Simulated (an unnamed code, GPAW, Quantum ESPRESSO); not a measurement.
# Strain slopes of the gap across programs: H-MoS2 to P (PBEsol, PAW set soft_1)

How strongly does the gap of these monolayers follow biaxial strain, and do independent programs agree on it?

All values are computed with PBEsol, plane waves, no spin–orbit coupling. Each program relaxed the atoms itself on the same strained lattices with its own potentials. Slopes are least-squares lines over the strains that all listed programs share, where the band edge keeps its place in the zone.

| sheet | strain range (%) | unnamed code (eV per unit strain) | QE (eV per unit strain) | GPAW (eV per unit strain) |
| --- | --- | --- | --- | --- |
| H-MoS2 | +0 to +5 | -21.3 | -21.1 | - |
| T-PtS2 | -1 to +5 | -8.0 | -8.1 | -7.8 |
| T-PtSe2 | -1 to +5 | -8.1 | -8.0 | -7.6 |
| H-MoTe2 | +0 to +4 | -7.6 | -7.6 | - |
| MgCl2 | -4 to +2 | -0.7 | -0.9 | - |
| SiS2 | -3 to +2 | 1.3 | 1.9 | - |
| T-TiS2 | +0 to +2 | 10.5 | 11.0 | - |
| P | -2 to +1 | 12.0 | 11.4 | 11.3 |

The slopes run from -21.2 (H-MoS2) to 11.6 eV per unit strain (P). Programs differ by 0.4 on average and by 0.7 at most (P), against a spread of 32.8 between the sheets.

**Worked step.** A strain of 1 % changes the gap of H-MoS2 by -21.2 × 0.01 = -0.21 eV, taking the programs' mean slope.

Agreement between programs says nothing of the functional's own error.

Measured cost of this study's runs, whether or not they are used above, on shared hosts:

| program | run | level | formula | atoms | k-mesh | cutoff | hardware | runs | wall time |
| --- | --- | --- | --- | --- | --- | --- | --- | --- | --- |
| unnamed code | relaxation of atoms | PBEsol+D3(BJ) | various | 3 to 12 | 4×4×1 to 12×12×1 | 420 eV | 4 threads of Arm Neoverse V1 | 14 | 1.9 to 25 s each |
| unnamed code | SCF, states at listed k-points and DOS | PBEsol | various | 3 to 12 | 4×6×1 to 12×12×1 | 420 eV | 4 threads of Arm Neoverse V1 | 14 | 4.3 to 48 s each |
| unnamed code | relaxation of atoms | PBEsol+D3(BJ) | various | 3 to 12 | 4×4×1 to 6×6×1 | 420 eV | 4 threads of Intel Xeon at 2.50GHz (Skylake/Cascade Lake) | 7 | 5.1 to 70 s each |
| unnamed code | SCF, states at listed k-points and DOS | PBEsol | various | 3 to 12 | 4×6×1 to 12×12×1 | 420 eV | 4 threads of Intel Xeon at 2.50GHz (Skylake/Cascade Lake) | 7 | 8.6 to 88 s each |
| unnamed code | relaxation of atoms | PBEsol+D3(BJ) | PtS2; MgCl2; SiS2 | 3 to 12 | 4×4×1 to 6×6×1 | 420 eV | 4 threads of Intel Xeon at 2.60GHz (Ice Lake) | 5 | 1.2 to 19 s each |
| unnamed code | SCF, states at listed k-points and DOS | PBEsol | PtS2; MgCl2; SiS2 | 3 to 12 | 4×6×1 to 12×12×1 | 420 eV | 4 threads of Intel Xeon at 2.60GHz (Ice Lake) | 5 | 2.8 to 26 s each |
| unnamed code | relaxation of atoms | PBEsol+D3(BJ) | PtS2; PtSe2 | 3 | 6×6×1 | 420 eV | 4 threads of Intel Xeon Platinum 8375C at 2.90GHz (Ice Lake) | 5 | 1.7 to 2.9 s each |
| unnamed code | SCF, states at listed k-points and DOS | PBEsol | PtS2; PtSe2 | 3 | 12×12×1 | 420 eV | 4 threads of Intel Xeon Platinum 8375C at 2.90GHz (Ice Lake) | 5 | 3 to 4.2 s each |
| unnamed code | relaxation of atoms | PBEsol+D3(BJ) | PtSe2; MgCl2 | 3 | 6×6×1 | 420 eV | 4 threads of Intel Xeon 6975P-C (Granite Rapids) | 3 | 2.2 to 2.6 s each |
| unnamed code | SCF, states at listed k-points and DOS | PBEsol | PtSe2; MgCl2 | 3 | 8×8×1 to 12×12×1 | 420 eV | 4 threads of Intel Xeon 6975P-C (Granite Rapids) | 3 | 3.4 to 3.9 s each |
| unnamed code | relaxation of atoms | PBEsol+D3(BJ) | Te2Mo; MgCl2 | 3 | 6×6×1 | 420 eV | 4 threads of Intel Xeon at 2.70GHz | 3 | 5.8 to 7.7 s each |
| unnamed code | SCF, states at listed k-points and DOS | PBEsol | Te2Mo; MgCl2 | 3 | 8×8×1 to 12×12×1 | 420 eV | 4 threads of Intel Xeon at 2.70GHz | 3 | 9.3 to 14 s each |
| unnamed code | relaxation of atoms | PBEsol+D3(BJ) | various | 3 to 12 | 4×4×1 to 6×6×1 | 420 eV | 4 threads of Arm Neoverse V2 | 6 | 1.4 to 15 s each |
| unnamed code | SCF, states at listed k-points and DOS | PBEsol | various | 3 to 12 | 4×6×1 to 12×12×1 | 420 eV | 4 threads of Arm Neoverse V2 | 6 | 2.5 to 36 s each |
| unnamed code | relaxation of atoms | PBEsol+D3(BJ) | SiS2 | 12 | 4×4×1 | 420 eV | 4 threads of AMD EPYC (Zen 3) | 1 | 43 s |
| unnamed code | SCF, states at listed k-points and DOS | PBEsol | SiS2 | 12 | 4×6×1 | 420 eV | 4 threads of AMD EPYC (Zen 3) | 1 | 72 s |
| unnamed code | relaxation of atoms | PBEsol+D3(BJ) | TiS2 | 3 | 6×6×1 | 420 eV | 4 threads of Intel Xeon Platinum 8259CL at 2.50GHz (Skylake/Cascade Lake) | 1 | 2.4 s |
| unnamed code | SCF, states at listed k-points and DOS | PBEsol | TiS2 | 3 | 12×12×1 | 420 eV | 4 threads of Intel Xeon Platinum 8259CL at 2.50GHz (Skylake/Cascade Lake) | 1 | 3.8 s |

Each time is that of one step. Some steps read the files of earlier runs, which need not all be listed here.

[This study's Quantum ESPRESSO runs used version 7.5.]
